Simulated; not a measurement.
## ZrPbO3 (Pm-3m): a soft mode frozen in

Which phase does ZrPbO3 (Pm-3m) fall into along its unstable mode, and how much energy does it gain?

Program: an electronic-structure code. Level of theory: DFT PBEsol, scalar-relativistic, plane waves, PAW; PAW set soft_1. Results are calculated unless marked as measured.

This is a report of a sequence of runs, with most program output left out.

### Step 1. Starting point

It takes space group Pm-3m (No. 221, cubic). Conventional cell: a = 4.141 Å, b = 4.141 Å, c = 4.141 Å, α = 90.00°, β = 90.00°, γ = 90.00°. Zr has 6 O at 2.07 Å nearest. Pb has 12 O at 2.93 Å nearest. Nearest to O lie 2 Zr at 2.07 Å. Farther neighbours and most contacts between anions are not listed.

### Step 2. Response at finite wavevector

The cell comes from relaxations at this level that are not shown. Stability and thermal properties need the whole zone. Linear response on a 2×2×2 q mesh gives force constants as far as a supercell of that size would, and the tensors from the zone-centre run are typed in so that the long-range dipole term is interpolated apart.

The input, input.yaml:

```yaml
crystal:
  lattice:
    - [4.1411716751, 0.0, 0.0]
    - [0.0, 4.1411716751, 0.0]
    - [0.0, 0.0, 4.1411716751]
  atoms:
    - { symbol: Zr, position: [0.0, 0.0, 0.0] }
    - { symbol: Pb, position: [0.5, 0.5, 0.5] }
    - { symbol: O, position: [0.5, 0.0, 0.0] }
    - { symbol: O, position: [0.0, 0.0, 0.5] }
    - { symbol: O, position: [0.0, 0.5, 0.0] }
kpoints:
  mp_grid: { grid: [12, 12, 12] }
hamiltonian:
  xc: pbesol
  pseudopotentials: { kind: paw, paw: { folder: soft_1 }, xc_functional: pbe }
scf:
  occupations: { method: fixed }
output:
  eigenvalues: true
phonons:
  method: dfpt
  qmesh: [2, 2, 2]
  temperatures: { t_max: 1000, t_step: 50 }
  qpath:
    path:
      - [[0.0, 0.0, 0.0], [0.0, 0.5, 0.0], [0.5, 0.5, 0.0], [0.0, 0.0, 0.0], [0.5, 0.5, 0.5], [0.0, 0.5, 0.0]]
      - [[0.5, 0.5, 0.5], [0.5, 0.5, 0.0]]
    npoints: 10
  non_analytic_term:
    high_frequency_dielectric_tensor: [[6.951, 0.0, 0.0], [0.0, 6.951, 0.0], [0.0, 0.0, 6.951]]
    born_effective_charges:
      - { species: Zr, tensor: [[5.9281, 0.0, 0.0], [0.0, 5.9281, 0.0], [0.0, 0.0, 5.9281]] }
      - { species: Pb, tensor: [[3.9135, 0.0, 0.0], [0.0, 3.9135, 0.0], [0.0, 0.0, 3.9135]] }
      - { species: O, tensor: [[-4.9007, 0.0, 0.0], [0.0, -2.4705, 0.0], [0.0, 0.0, -2.4705]] }
      - { species: O, tensor: [[-2.4705, 0.0, 0.0], [0.0, -2.4705, 0.0], [0.0, 0.0, -4.9007]] }
      - { species: O, tensor: [[-2.4705, 0.0, 0.0], [0.0, -4.9007, 0.0], [0.0, 0.0, -2.4705]] }
    source: "zone-centre run at this cell"
```

Started as:

```sh
> dft run input.yaml --threads 4 --pin off --max-ram 10240MiB --backend cpu --events-out ev --progress --plain --runs-dir out
```

It took 5.5 min on 4 threads of Intel Xeon Platinum 8259CL at 2.50GHz (Skylake/Cascade Lake), shared host; peak memory 1.8 GiB; 21 min of CPU time.

Numbers from this step:

```
gap on the k-mesh                                       : 2.340 eV
volume per atom                                         : 14.20 Å³
sum-rule residual before enforcement                    : 6.26e-5 eV/Å²
lowest frequency on the path                            : -182.4 cm⁻¹
point group                                             : m-3m
highest frequency on the path or at a solved wavevector : 834 cm⁻¹
highest optical mode at the zone centre (no LO-TO term) : 548.9 cm⁻¹
lowest optical zone-centre mode                         : -134.3 cm⁻¹
lowest mode on the q mesh (acoustic modes at Γ apart)   : -182.4 cm⁻¹
```

Frequencies (cm⁻¹) solved at each irreducible wavevector; negative means imaginary. Frequencies by wavevector, by row:

```csv
q in reciprocal lattice units,star,mode 1,mode 2,mode 3,mode 4,mode 13,mode 14,mode 15
0 0 0,1,-134.3,-134.3,-134.3,0,548.9,548.9,548.9
0 0 -0.5,3,-54.8,-54.8,53.6,53.6,543.6,543.6,748.3
0 -0.5 -0.5,3,-176.8,-89.6,-89.6,-15.8,537.1,601.8,803.5
-0.5 -0.5 -0.5,1,-182.4,-182.4,-182.4,-52.1,591.6,591.6,834
```

Interpolated from a 2×2×2 q mesh, rough between the solved points, with the LO-TO term (at Γ the limit along the path; where Γ stands inside the path, tables give the limit on arrival). The phonon branches at the labelled points (cm⁻¹):

```csv
point,branch 1,branch 2,branch 3,branch 4,branch 12,branch 13,branch 14,branch 15
Γ,-134,-134,0,0,323,549,549,684
halfway,-97,-97,39,39,349,546,546,715
X,-55,-55,54,54,379,544,544,748
halfway,-124,-63,-59,-39,368,541,580,771
M,-177,-90,-90,-16,352,537,602,804
halfway,-118,-65,-48,10,352,544,572,736
Γ,-134,-134,0,0,323,549,549,684
halfway,-107,-107,-84,-5,346,571,571,756
R,-182,-182,-182,-52,297,592,592,834
halfway,-127,-119,-77,-45,353,570,582,788
X,-55,-55,54,54,379,544,544,748
jump to R,-182,-182,-182,-52,297,592,592,834
halfway,-180,-126,-126,-36,325,571,597,814
M,-177,-90,-90,-16,352,537,602,804
```

Symmetry leaves 4 wavevectors to solve. The lowest mode among them, the acoustic zeros apart, lies at q = (-0.5, -0.5, -0.5) and is imaginary, 182.4i cm⁻¹, so the energy falls along it.

### Step 3. The mode frozen in, largest atomic shift 0 Å

The mode followed lies at q = (-0.5, -0.5, -0.5) with frequency 182.4i cm⁻¹ and is 3-fold degenerate, the softest among the wavevectors solved. At small amplitude the distorted cell has space group no. 167 by a symmetry search on the positions. The undistorted cell that holds it gives the zero of energy on the same k mesh.

System of this step: ZrPbO3. It takes space group Pm-3m (No. 221, cubic). Conventional cell: a = 4.141 Å, b = 4.141 Å, c = 4.141 Å, α = 90.00°, β = 90.00°, γ = 90.00°. Nearest to Zr lie 6 O at 2.07 Å. Nearest to Pb lie 12 O at 2.93 Å. O has 2 Zr at 2.07 Å nearest. Farther neighbours and most contacts between anions are not listed.

The input, input.yaml:

```yaml
crystal:
  lattice:
    - [4.1411716751, 4.1411716751, 0.0]
    - [4.1411716751, 0.0, 4.1411716751]
    - [4.1411716751, 0.0, -4.1411716751]
  atoms:
    - { symbol: Zr, position: [0.0, 0.0, 0.0] }
    - { symbol: Zr, position: [0.0, 0.5, 0.5] }
    - { symbol: Pb, position: [0.5, 0.25, 0.75] }
    - { symbol: Pb, position: [0.5, 0.75, 0.25] }
    - { symbol: O, position: [0.0, 0.25, 0.25] }
    - { symbol: O, position: [0.0, 0.75, 0.75] }
    - { symbol: O, position: [0.0, 0.25, 0.75] }
    - { symbol: O, position: [0.0, 0.75, 0.25] }
    - { symbol: O, position: [0.5, 0.75, 0.75] }
    - { symbol: O, position: [0.5, 0.25, 0.25] }
kpoints:
  mp_grid: { grid: [8, 8, 8] }
hamiltonian:
  xc: pbesol
  pseudopotentials: { kind: paw, paw: { folder: soft_1 }, xc_functional: pbe }
scf:
  occupations: { method: gaussian, width: 0.02 }
output:
  forces: true
  stress: true
  eigenvalues: true
```

The job ended after 3.8 s (4 threads; peak memory 0.65 GiB; 13 s of CPU time).

This step gave:

| Property | Result |
| --- | --- |
| pressure | -0.004601 GPa |
| gap on the k-mesh | 2.339 eV |
| energy from the undistorted cell | 0 meV/atom |

At this level the gap is 2.34 eV on the k-mesh of the self-consistent run, which can miss the band edges.

### Step 4. The mode frozen in, largest atomic shift 0.32 Å

The atoms are moved along the unstable eigenvector, the largest shift by 0.32 Å, with the cell fixed.

input.yaml, the sections that differ from step 3:

```yaml
crystal:
  lattice:
    - [4.1411716751, 4.1411716751, 0.0]
    - [4.1411716751, 0.0, 4.1411716751]
    - [4.1411716751, 0.0, -4.1411716751]
  atoms:
    - { symbol: Zr, position: [0.0, 0.0, 0.0] }
    - { symbol: Zr, position: [0.0, 0.5, 0.5] }
    - { symbol: Pb, position: [0.5, 0.25, 0.75] }
    - { symbol: Pb, position: [0.5, 0.75, 0.25] }
    - { symbol: O, position: [-0.0546401327, 0.25, 0.3046401327] }
    - { symbol: O, position: [0.0546401327, 0.75, 0.6953598673] }
    - { symbol: O, position: [-0.0546401327, 0.3046401327, 0.8046401327] }
    - { symbol: O, position: [0.0546401327, 0.6953598673, 0.1953598673] }
    - { symbol: O, position: [0.5, 0.8046401327, 0.75] }
    - { symbol: O, position: [0.5, 0.1953598673, 0.25] }
# kpoints, hamiltonian, scf, output: as in step 3
```

Wall time 7.3 s (4 threads); peak memory 0.78 GiB; 27 s of CPU time.

Numbers from this step:

```yaml
pressure: -2.137 GPa
gap_on_the_k_mesh: 2.647 eV
energy_from_the_undistorted_cell: -37.45 meV/atom
```

The energy, extrapolated to zero smearing, is -37.45 meV/atom against the undistorted cell.

The run ends at a pressure of -2.14 GPa, with forces up to 0.17 eV/Å.

### Step 5. Energy along the mode, all amplitudes (two of the runs are shown above)

An imaginary frequency means negative curvature, so the energy should fall and then rise again as anharmonic terms take over.

This step gave:

```
depth at the lowest point sampled  : 37.45 meV/atom
largest atomic shift at that point : 0.32 Å
```

Energy from the parent against largest atomic shift:

```csv
largest atomic shift (Å),energy from the parent (meV/atom)
0.000,0
0.040,-0.934
0.080,-3.66
0.140,-10.6
0.220,-23.2
0.320,-37.4
0.450,-34.9
0.600,38.1
```

Displacement at unit largest shift by atom:

```csv
atom,x (Å),y (Å),z (Å),size
Zr1,0.000,0.000,0.000,0.000
Zr2,0.000,0.000,0.000,0.000
Pb3,0.000,0.000,0.000,0.000
Pb4,0.000,0.000,0.000,0.000
O5,0.000,-0.707,-0.707,1.000
O6,0.000,0.707,0.707,1.000
O7,0.707,-0.707,0.000,1.000
O8,-0.707,0.707,0.000,1.000
O9,0.707,0.000,0.707,1.000
O10,-0.707,0.000,-0.707,1.000
```

The lowest of the steps tried is at 0.32 Å, 37.4 meV/atom below the parent; the bottom of the well need not coincide with a step.

### Step 6. Relaxing from the distorted cell

Starting from the lowest point found, all atoms and the cell are let go, so that strain and other modes of the same symmetry can join in.

input.yaml, as its differences from that of step 4:

```diff
@@ -22,3 +22,3 @@
 scf:
-  occupations: { method: gaussian, width: 0.02 }
+  occupations: { method: fixed }
 output:
@@ -27 +27,10 @@
   eigenvalues: true
+  write_density: true
+  write_potential: true
+  elf: true
+  volumetric_format: npy
+relax:
+  adjacent_minimum: "off"
+  f_tol: 0.002
+  max_steps: 120
+  cell: { stress_tol: 0.03 }
```

The job ended after 67 s (4 threads; peak memory 0.83 GiB; 4.2 min of CPU time).

Relaxation path:

```csv
step,energy less that of the first step (eV),largest force component (eV/Å),pressure (GPa),volume (Å³)
1,0.0000,0.1197,-2.14,142.04
2,-0.0530,0.0564,1.74,138.29
3,-0.0605,0.0289,0.89,139.02
4,-0.0628,0.0032,-0.08,139.63
5,-0.0629,0.0002,0.00,139.58
6*,-0.0585,0.0002,-0.06,139.58
7,-0.0587,0.0000,0.00,139.53
8*,-0.0585,0.0000,0.00,139.53
```

Relaxation steps marked * repeat the geometry before them on a plane-wave basis chosen anew for their cell, so energy and pressure can jump there.

Forces are held to the 12 operations that the run works with; a distortion that breaks them can't arise in this run.

```csv
"conventional cell, symmetrised",before,after,change
a (Å),5.857,5.842,-0.2 %
b (Å),5.857,5.842,-0.2 %
c (Å),14.345,14.160,-1.3 %
volume (Å³/atom),14.20,13.95,-1.8 %
```

The atoms that moved most (Å, as changes of fractional coordinates times the final cell):

```csv
atom,dx,dy,dz,length
O7,0.050,-0.050,0.000,0.070
O5,0.000,-0.050,-0.050,0.070
O8,-0.050,0.050,0.000,0.070
O10,-0.050,0.000,-0.050,0.070
O6,0.000,0.050,0.050,0.070
O9,0.050,0.000,0.050,0.070
```

This step gave:

| Quantity | Value |
| --- | --- |
| pressure | -0.001254 GPa |
| gap on the k-mesh | 2.691 eV |
| volume per atom | 13.95 Å³ |

Valence density in the ac plane of the conventional cell at fractional y = 0.000, with atoms of Zr and Pb and O within 0.2 Å of it. It is the smooth field of the valence electrons, not physical close to the nuclei.

Ten even steps from '_' (0.0 e/Å³) to '@' (6.4 e/Å³), each cell a mean:
```
++==..______________________::++
..__________________..--::..__..
____________________..::..______
________________________________
::..________....____________..::
@@**::____::##@@--________..==%%
%%==..____..++**::__________--**
..____________________________..
________________________________
____________________..--::______
::..________________..::..__..::
**++..______________________--**
++==..______________________::++
..____..--::__________________..
______..::..____________________
________________________________
::..____________....________..::
@@**::________..##@@==..__..==%%
%%==..________..++**--______--**
..____________________________..
________________________________
______..--::____________________
::..__..::..__________________::
**++..______________________--**
```
Columns run along a (5.8 Å), rows up along c (14.2 Å), edges of the conventional cell, whose origin can differ from the input's. Atoms in or near the plane, at fractional coordinates: Zr at (0.00, 0.50), Zr at (0.00, 0.00), Pb at (0.00, 0.75), Pb at (0.00, 0.25), O at (0.57, 0.25), O at (0.43, 0.75).

ELF in the ac plane of the conventional cell at fractional y = 0.000, with atoms of Zr and Pb and O within 0.2 Å of it. It is the smooth field of the valence electrons, not physical close to the nuclei.

Ten even steps from '0' (0.03) to '9' (0.80), each cell a mean:
```
7850000002565378
4212210015999623
0012200015899720
2100001101354211
4531268863001244
0242498798202540
1342499897202442
4420146642000134
1000000002576311
0012210016999830
6411200015899536
5960000001343387
7843664100000278
4348997300022113
0159997200012100
2113542011000011
4531002588730244
0253015987972340
1353005998971342
4421001366520134
1125763100000001
0169997300012200
6437997200012136
5952442000000387
```
Columns run along a (5.8 Å), rows up along c (14.2 Å), edges of the conventional cell, whose origin can differ from the input's. Atoms in or near the plane, at fractional coordinates: Zr at (0.00, 0.50), Zr at (0.00, 0.00), Pb at (0.00, 0.75), Pb at (0.00, 0.25), O at (0.57, 0.25), O at (0.43, 0.75).

Electrostatic potential energy in the ac plane of the conventional cell at fractional y = 0.000, with atoms of Zr and Pb and O within 0.2 Å of it. With pseudopotentials it is smooth inside the atoms' cores, unlike the true potential.

Ten even steps from '0' (-40 eV) to '9' (15 eV), each cell a mean:
```
0158999999999720
5689999999746875
9999999999867999
8999999999999999
3479998899999863
2148962149999622
2148973369999621
5689999999999975
9999999999999999
8999999999746998
3579999999867863
0048999999999610
0158999999999720
5687469999999975
9998679999999999
8999999999999999
3479999988999863
2138999721489622
2148999843599621
5689999999999975
9999999999999999
8997569999999998
3578679999999863
0048999999999610
```
Columns run along a (5.8 Å; values clipped at the 3rd and 97th percentile), rows up along c (14.2 Å), edges of the conventional cell, whose origin can differ from the input's. Atoms in or near the plane, at fractional coordinates: Zr at (0.00, 0.50), Zr at (0.00, 0.00), Pb at (0.00, 0.75), Pb at (0.00, 0.25), O at (0.57, 0.25), O at (0.43, 0.75).

The distorted start has space group R-3c; the relaxation ends in R-3c.

### Step 7. The new phase in its own primitive cell

The relaxed structure is symmetrised, reduced to its primitive cell and relaxed tightly, as its phonons need.

The input, input.yaml:

```yaml
crystal:
  lattice:
    - [2.9212273969, 1.686571424, 4.7198830095]
    - [-2.9212273969, 1.686571424, 4.7198830095]
    - [0.0, -3.373142848, 4.7198830095]
  atoms:
    - { symbol: Zr, position: [0.5, 0.5, 0.5] }
    - { symbol: Zr, position: [0.0, 0.0, 0.0] }
    - { symbol: Pb, position: [0.75, 0.75, 0.75] }
    - { symbol: Pb, position: [0.25, 0.25, 0.25] }
    - { symbol: O, position: [0.75, 0.183304512, 0.316695488] }
    - { symbol: O, position: [0.25, 0.816695488, 0.683304512] }
    - { symbol: O, position: [0.816695488, 0.683304512, 0.25] }
    - { symbol: O, position: [0.183304512, 0.316695488, 0.75] }
    - { symbol: O, position: [0.316695488, 0.75, 0.183304512] }
    - { symbol: O, position: [0.683304512, 0.25, 0.816695488] }
kpoints:
  mp_grid: { grid: [6, 6, 6] }
hamiltonian:
  xc: pbesol
  pseudopotentials: { kind: paw, paw: { folder: soft_1 }, xc_functional: pbe }
scf:
  occupations: { method: fixed }
output:
  forces: true
  stress: true
  eigenvalues: true
relax:
  adjacent_minimum: "off"
  f_tol: 0.001
  max_steps: 60
  cell: { stress_tol: 0.01 }
```

Run time: 9.5 s. Hardware: 4 threads; peak memory 0.69 GiB; 35 s of CPU time.

Little changed from the start: no atom moved by 0.005 Å and no cell edge by 0.1 %.

This step gave:

* pressure: -0.001008 GPa
* direct gap on mesh: 2.691 eV

The largest force component left is 0.045 meV/Å and the pressure is -0.001 GPa, within the tolerances set. The cell now holds 13.95 Å³/atom.

### Step 8. Results

| Item | Value |
| --- | --- |
| unstable mode of the parent | q = (-0.5, -0.5, -0.5), 182i cm⁻¹ |
| depth at the lowest point sampled | 37.4 meV/atom |
| largest atomic shift at that point | 0.32 Å |
| space group reached (within 0.01 Å) | R-3c |
| energy gained over the parent (first relaxation, on the mesh of the frozen mode) | 43.3 meV/atom |
| volume per atom, phase reached | 14.0 Å³ |
| gap on the k-mesh, phase reached | 2.69 eV |

In words: Along this mode the structure falls into R-3c, 43.3 meV/atom below the parent. At the parent's cell the well is 37.45 meV/atom deep on the steps tried, with its lowest point at a shift of 0.32 Å. Relaxing atoms and cell changes the gain by +5.85 meV/atom against the lowest step (energies at zero smearing). The modes of the phase reached were not computed on this path. Of the 4 patterns followed to their end from this parent, this one ends 3.04 meV/atom above the lowest, Imma. Each path keeps the symmetry of its pattern, so a lower phase may lie along a pattern not tried. The q mesh stands for a supercell only 8.3 Å across, so branches between the solved wavevectors are rough. Spin-orbit coupling is left out, which can matter for the heavy elements here. The PAW files were made for PBE and serve the other functionals too.

[Logs are printed without paths, hosts, clocks, repeated set-up lines and the standing remarks that a program may print on its own settings, such as how far it seeks lower states.]

[Hosts, paths, dates, database ids (printed as entryN), source tags and the programs' standing remarks are cut or masked in the printed files.]
